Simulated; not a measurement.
# Knight shifts in Rhodium

Wanted: spin susceptibility and spin part of the Knight shift of Rhodium, from the response to a Zeeman field.

Method: DFT, PBE, plane-wave PAW, default files (PAW set soft_2), collinear spin, scalar-relativistic.

The database entry behind the starting cell differs from later determinations by our own check (an axis about 0.2 % short against later determinations), so it need not match the best structure at ambient conditions.

## (1) The starting structure

The structure is cubic, space group Fm-3m (No. 225). Conventional cell: a = 3.796 Å, b = 3.796 Å, c = 3.796 Å, α = 90.00°, β = 90.00°, γ = 90.00°. Nearest to Rh lie 12 Rh at 2.68 Å.

The cell is an entry of the Crystallography Open Database; it need not be the form that is stable at ambient conditions.

## (2) Applying a field to the spins

A field acting on the spins alone polarises the electrons at the Fermi level, and through exchange the cores. The spin density that this leaves at a nucleus gives the contact field (2μ₀/3) μB ρ_s, and its ratio to B is the isotropic contact shift K; the spin-dipolar anisotropy is not included. The field, 200 T, is far above laboratory fields so that the moment stands clear of numerical noise; it splits the spins by 23 meV, against a smearing of 50 meV. The net moment comes from states near the Fermi level, so the mesh must be dense.

The input, input.yaml:

```yaml
crystal:
  lattice:
    - [0.0, 1.89785, 1.89785]
    - [1.89785, 0.0, 1.89785]
    - [1.89785, 1.89785, 0.0]
  atoms:
    - { symbol: Rh, position: [0.0, 0.0, 0.0] }
kpoints:
  mp_grid: { grid: [29, 29, 29] }
scf:
  lower_state_search: "off"
  occupations: { method: fermi_dirac, width: 0.05 }
  convergence: { dr2_threshold: 1.0e-10 }
hamiltonian:
  xc: pbe
output:
  efg: { contact_densities: true }
  forces: true
  dos: { de: 0.02 }
  write_density: true
  write_potential: true
  elf: true
  volumetric_format: npy
magnetization:
  spin_polarized: true
  magnetic_field: 200
```

Command:

```console
> dft run input.yaml --threads 2 --pin off --max-ram 4096MiB --backend cpu --events-out ev --progress --plain --runs-dir out
```

Numbers of over 12 decimals in the logs are rounded to 6 here.

The log of the run:

```text
[a pick of lines, long numbers rounded; other set-up, energy and force rows are left out]
Functional definition: PBE
Basis set: ecut = 420 eV, 283 PW (Γ), exchange–correlation on 36×36×36 points (8 copies of the dense FFT grid, shifted against one another)
Symmetry: 48 space group operations
k-points: 680 of 24389
SCF iter   1: F=—  HF=-6403.371509 eV  |F-HF|=—  |Δ(HF+E_count)|=         —  Δρ=5.87e-2 (↑5.74e-2 ↓5.87e-2)  dr2=1.67e0  dr2_m=9.55e-5  M=0.013 μB ∫|m|=0.013 μB  β_m=1.00  ethr=3.10e-3  ⟨swp⟩=5.6  Hψ=104296  notcnv=0
preconditioner: auto → none  [metal: Δε(μ)=0.003 eV  Ē_g=15.810 eV  σ=0.050 eV  W_gap=0.02  n_scr=0 (ndim 8)  ℏωp=30.1 eV  f_vac=0.000  D(μ)=1.14/eV (n_scr^D=14)]
SCF iter   2: F=—  HF=-6401.878419 eV  |F-HF|=—  |Δ(HF+E_count)|=    1.49e0  Δρ=1.17e-1 (↑1.04e-1 ↓1.17e-1)  dr2=7.30e-2  dr2_m=1.51e0  M=1.682 μB ∫|m|=1.682 μB  ethr=3.10e-3  ⟨swp⟩=2.6  Hψ=44244  notcnv=0  defer=849
SCF iter   3: F=—  HF=-6402.685454 eV  |F-HF|=—  |Δ(HF+E_count)|=         —  Δρ=6.09e-2 (↑6.09e-2 ↓4.60e-2)  dr2=1.05e-1  dr2_m=3.29e-1  M=0.804 μB ∫|m|=0.823 μB  β_m=0.30  ethr=4.30e-4  ⟨swp⟩=2.1  Hψ=31455  notcnv=0  defer=849
SCF iter   4: F=—  HF=-6402.727185 eV  |F-HF|=—  |Δ(HF+E_count)|=   4.17e-2  Δρ=4.61e-2 (↑4.61e-2 ↓4.25e-2)  dr2=2.38e-2  dr2_m=2.32e-1  M=0.697 μB ∫|m|=0.720 μB  β_m=0.30  ethr=4.30e-4  ⟨swp⟩=2.6  Hψ=30033  notcnv=0  defer=858
SCF iter   5: F=—  HF=-6402.766728 eV  |F-HF|=—  |Δ(HF+E_count)|=   3.95e-2  Δρ=3.77e-2 (↑3.65e-2 ↓3.77e-2)  dr2=4.10e-3  dr2_m=1.69e-1  M=0.602 μB ∫|m|=0.627 μB  β_m=0.30  ethr=1.40e-4  ⟨swp⟩=1.9  Hψ=24747  notcnv=0  defer=869
SCF iter   6: F=—  HF=-6402.797649 eV  |F-HF|=—  |Δ(HF+E_count)|=   3.09e-2  Δρ=3.19e-2 (↑3.19e-2 ↓3.18e-2)  dr2=7.28e-5  dr2_m=1.27e-1  M=0.515 μB ∫|m|=0.542 μB  β_m=0.30  ethr=2.41e-5  ⟨swp⟩=1.9  Hψ=27926  notcnv=0  defer=869
SCF iter   7: F=—  HF=-6402.820906 eV  |F-HF|=—  |Δ(HF+E_count)|=   2.33e-2  Δρ=2.77e-2 (↑2.77e-2 ↓2.75e-2)  dr2=1.09e-4  dr2_m=9.54e-2  M=0.442 μB ∫|m|=0.468 μB  β_m=0.30  ethr=4.28e-7  ⟨swp⟩=2.2  Hψ=30498  notcnv=0  defer=869
SCF iter   8: F=—  HF=-6402.838065 eV  |F-HF|=—  |Δ(HF+E_count)|=   1.72e-2  Δρ=2.39e-2 (↑2.39e-2 ↓2.38e-2)  dr2=8.61e-5  dr2_m=7.11e-2  M=0.381 μB ∫|m|=0.407 μB  β_m=0.30  ethr=4.28e-7  ⟨swp⟩=2.0  Hψ=28319  notcnv=0  defer=869
SCF iter   9: F=—  HF=-6402.850683 eV  |F-HF|=—  |Δ(HF+E_count)|=   1.26e-2  Δρ=2.05e-2 (↑2.05e-2 ↓2.04e-2)  dr2=4.97e-6  dr2_m=5.26e-2  M=0.331 μB ∫|m|=0.355 μB  β_m=0.30  ethr=4.28e-7  ⟨swp⟩=2.0  Hψ=27901  notcnv=0  defer=869
SCF iter  10: F=—  HF=-6402.859913 eV  |F-HF|=—  |Δ(HF+E_count)|=   9.23e-3  Δρ=1.76e-2 (↑1.76e-2 ↓1.75e-2)  dr2=1.14e-5  dr2_m=3.87e-2  M=0.288 μB ∫|m|=0.310 μB  β_m=0.36  ethr=2.92e-8  ⟨swp⟩=2.4  Hψ=32929  notcnv=0  defer=869
SCF iter  11: F=—  HF=-6402.880388 eV  |F-HF|=—  |Δ(HF+E_count)|=   2.05e-2  Δρ=8.12e-3 (↑7.97e-3 ↓8.12e-3)  dr2=4.71e-6  dr2_m=8.12e-3  M=0.147 μB ∫|m|=0.160 μB  β_m=0.68  ethr=2.92e-8  ⟨swp⟩=3.0  Hψ=47127  notcnv=0  defer=871
SCF iter  12: F=—  HF=-6402.885871 eV  |F-HF|=—  |Δ(HF+E_count)|=   5.48e-3  Δρ=5.41e-4 (↑5.41e-4 ↓3.68e-4)  dr2=4.31e-6  dr2_m=2.25e-5  M=0.031 μB ∫|m|=0.033 μB  β_m=0.83  ethr=2.77e-8  ⟨swp⟩=3.0  Hψ=48400  notcnv=0  defer=864
SCF iter  13: F=—  HF=-6402.885842 eV  |F-HF|=—  |Δ(HF+E_count)|=         —  Δρ=1.11e-3 (↑1.11e-3 ↓9.23e-4)  dr2=5.97e-6  dr2_m=1.29e-4  M=0.015 μB ∫|m|=0.015 μB  β_m=0.83  ethr=2.53e-8  ⟨swp⟩=5.7  Hψ=107430  notcnv=0  defer=617
SCF iter  14: F=—  HF=-6402.885897 eV  |F-HF|=—  |Δ(HF+E_count)|=   5.46e-5  Δρ=7.29e-4 (↑5.08e-4 ↓7.29e-4)  dr2=8.38e-6  dr2_m=4.73e-5  M=0.021 μB ∫|m|=0.021 μB  β_m=0.91  ethr=2.53e-8  ⟨swp⟩=2.0  Hψ=40990  notcnv=0  defer=621
SCF iter  15: F=—  HF=-6402.885959 eV  |F-HF|=—  |Δ(HF+E_count)|=   6.19e-5  Δρ=6.36e-4 (↑6.36e-4 ↓3.33e-4)  dr2=1.07e-4  dr2_m=3.94e-6  M=0.027 μB ∫|m|=0.027 μB  β_m=0.68  ethr=2.53e-8  ⟨swp⟩=2.0  Hψ=30303  notcnv=0  defer=621
SCF iter  16: F=—  HF=-6402.885926 eV  |F-HF|=—  |Δ(HF+E_count)|=   3.28e-5  Δρ=3.39e-5 (↑2.89e-5 ↓3.39e-5)  dr2=3.73e-9  dr2_m=1.19e-7  M=0.030 μB ∫|m|=0.030 μB  β_m=0.84  ethr=2.53e-8  ⟨swp⟩=2.0  Hψ=30309  notcnv=0  defer=621
SCF iter  17: F=—  HF=-6402.885926 eV  |F-HF|=—  |Δ(HF+E_count)|=   1.86e-7  Δρ=5.62e-6 (↑5.46e-6 ↓5.62e-6)  dr2=8.39e-11  dr2_m=3.79e-9  M=0.030 μB ∫|m|=0.030 μB  β_m=0.92  ethr=2.20e-11  ⟨swp⟩=2.8  Hψ=33303  notcnv=0  defer=621
SCF iter  18: F=-6402.885926 eV  HF=-6402.885926 eV  |F-HF|=5.46e-12  |Δ(HF+E_count)|=   9.06e-9  Δρ=1.72e-7 (↑1.72e-7 ↓1.40e-7)  dr2=7.91e-13  dr2_m=2.35e-12  M=0.030 μB ∫|m|=0.030 μB  β_m=0.92  ethr=1.00e-12  ⟨swp⟩=8.0  Hψ=91220  notcnv=0
SCF iter  19: F=-6402.885926 eV  HF=-6402.885926 eV  |F-HF|=9.09e-13  |Δ(HF+E_count)|=  6.37e-12  Δρ=2.36e-8 (↑2.25e-8 ↓2.36e-8)  dr2=2.42e-14  dr2_m=5.81e-14  M=0.030 μB ∫|m|=0.030 μB  ethr=1.00e-12  ⟨swp⟩=3.4  Hψ=63960  notcnv=0
SCF converged after 19 iterations
Magnetization: 0.0299 μB (8.5150 up, 8.4850 down)
Absolute magnetization: 0.0301 μB (∫|ρ↑−ρ↓|, with the PAW one-centre terms)
Per-site moments (μB) at R_I (Å): [(0.029298, 1.107136)]
Free energy (F): -6402.885926 eV
Fermi energy:    22.551871 eV
--- Forces (eV/Å), atoms counted from 1 ---
--- PAW observables at the nuclei: V_zz in 10²¹ V/m², potentials from the cell's mean, atoms counted from 1 ---
  atom   1  Rh V_zz =    +0.000000   η = 0.0000   by run symmetry: forbidden
            electrostatic potential = -7029.881634 V   contact ρ = 789890.540469 e/Å³   contact ρ_s (e/Å³): all electrons -0.070489, valence -0.013212
--- Band table (eV; the first three rows and the last of 1360) ---
  k-point 0 ↑: bands = ["-56.3658", "-23.8272", "-23.8272", "-23.8272", "14.5362", "19.4256", "19.4256", "19.4256", "21.5283", "21.5283", "38.3380", "43.7002", "43.7002", "43.7002"]
  k-point 1 ↑: bands = ["-56.3645", "-23.8362", "-23.8284", "-23.8284", "14.5848", "19.4036", "19.4450", "19.4450", "21.5172", "21.5172", "38.4086", "43.4292", "43.7722", "43.7722"]
  k-point 2 ↑: bands = ["-56.3605", "-23.8629", "-23.8320", "-23.8320", "14.7283", "19.3416", "19.5006", "19.5006", "21.4871", "21.4871", "38.6122", "42.7463", "43.9805", "43.9805"]
  k-point 679 ↓: bands = ["-56.1652", "-24.2849", "-24.2592", "-24.0598", "17.5140", "18.6001", "18.8789", "21.3707", "23.5593", "31.8165", "32.4988", "33.9738", "35.3662", "47.8412"]
```

Run time: 33 s. Hardware: 2 threads of Arm Neoverse N1, shared host; peak memory 0.51 GiB.

The moment is 0.0299 μB a cell, a spin susceptibility of 83.5 × 10⁻⁶ emu per mole of atoms. With 7.769 T for 1 e/Å³:

| site | nucleus | contact shift (ppm) | from valence states | rest (mostly cores) |
| --- | --- | --- | --- | --- |
| Rh | 103Rh | -2740 | -513 | -2230 |

The split depends on the files: semicore shells that they treat as valence count in the first part.

Spin density in the ac plane of the conventional cell at fractional y = 0.000, with atoms of Rh within 0.2 Å of it.

Ten even steps from '_' (-0.02 × 1e-2 e/Å³) to '@' (2.20 × 1e-2 e/Å³), each cell a mean:
```
%%**==..______________::++##
**==::________________..--++
--::..__________________..::
____________......__________
________..::==++--..________
________::==**##++--..______
________--**%%@@##++..______
________::++##%%**==..______
________..--++**==::________
__________..::--::..________
....______________________..
++--..________________..::==
##++--..______________::==**
@@##++..______________--**%%
```
Columns run along a (3.8 Å), rows up along c (3.8 Å), edges of the conventional cell, whose origin can differ from the input's. Atoms in or near the plane, at fractional coordinates: Rh at (0.00, 0.00), Rh at (0.50, 0.50).

## (3) Is the response linear?

The shift is a ratio that holds only while the moment grows in step with the field, so the field is doubled.

Changes to input.yaml since step 2:

```diff
@@ -18,9 +18,4 @@
   forces: true
-  dos: { de: 0.02 }
-  write_density: true
-  write_potential: true
-  elf: true
-  volumetric_format: npy
 magnetization:
   spin_polarized: true
-  magnetic_field: 200
+  magnetic_field: 400
```

The log of the run:

```text
[a pick of lines, long numbers rounded; other set-up, energy and force rows are left out]
[...]
Basis set: ecut = 420 eV, 283 PW (Γ), exchange–correlation on 36×36×36 points (8 copies of the dense FFT grid, shifted against one another)
[... 1 set-up line as in the run before ...]
k-points: 680 of 24389
[...]
SCF converged after 18 iterations
Magnetization: 0.0597 μB (8.5298 up, 8.4702 down)
Absolute magnetization: 0.0602 μB (∫|ρ↑−ρ↓|, with the PAW one-centre terms)
Per-site moments (μB) at R_I (Å): [(0.058483, 1.107136)]
Free energy (F): -6402.886445 eV
Fermi energy:    22.552316 eV
--- Forces (eV/Å), atoms counted from 1 ---
[...]
atom   1  Rh V_zz =    -0.000000   η = 0.0000   by run symmetry: forbidden
[...]
```

It took 25 s on 2 threads; peak memory 0.5 GiB.

The moment goes from 0.0299 to 0.0597 μB, a factor of 2.00, and the shift of Rh from -2740 to -2750 ppm. The response is linear on all sites, to 3 % of the larger of shift and valence part or 3 ppm; the largest move is -12 ppm, on Rh.

## (4) How settled the numbers are

Each row names what differs in the settings from the first run, the PAW files staying the same unless named (PBE, default files (PAW set soft_2), mesh 29×29×29, fermi dirac smearing of 0.05 eV, cutoff 420 eV, 200 T). Shifts in ppm; times on 2 threads of Arm Neoverse N1, shared host.

```
               run  time  χ_s (10⁻⁶ emu/mol)     Rh
         first run  33 s                83.5  -2740
            2000 T  22 s                83.5  -3110
               LDA  25 s                75.8  -1670
fermi dirac 0.2 eV  26 s                91.6  -3530
fermi dirac 0.1 eV  26 s                86.3  -3200
```

## (5) Results

| Quantity | Value |
| --- | --- |
| 103Rh contact shift | -2740 ppm |
| spin susceptibility | 83.5 × 10⁻⁶ emu per mole of atoms |

The spin part of the Knight shift is -2740 ppm on Rh in the first run. Widening the smearing to 0.2 eV changes the shift of Rh by -794 ppm. No row of the table has a finer mesh on this cell, so the value may still hold a sampling error. Another functional changes the shift of Rh by +1066 ppm (LDA). Over the rows of this table on the first cell the shift spans -3530 to -1670 ppm on Rh. 2 further runs of this session (failed, refused or on trial settings) are not shown. The orbital shift is left out; on d- and f-block metals such as Rh it can be large.

[Logs are printed without paths, hosts, clocks, repeated set-up lines and the standing remarks that a program may print on its own settings, such as how far it seeks lower states.]

[Hosts, paths, dates, database ids (printed as entryN), source tags and the programs' standing remarks are cut or masked in the printed files.]
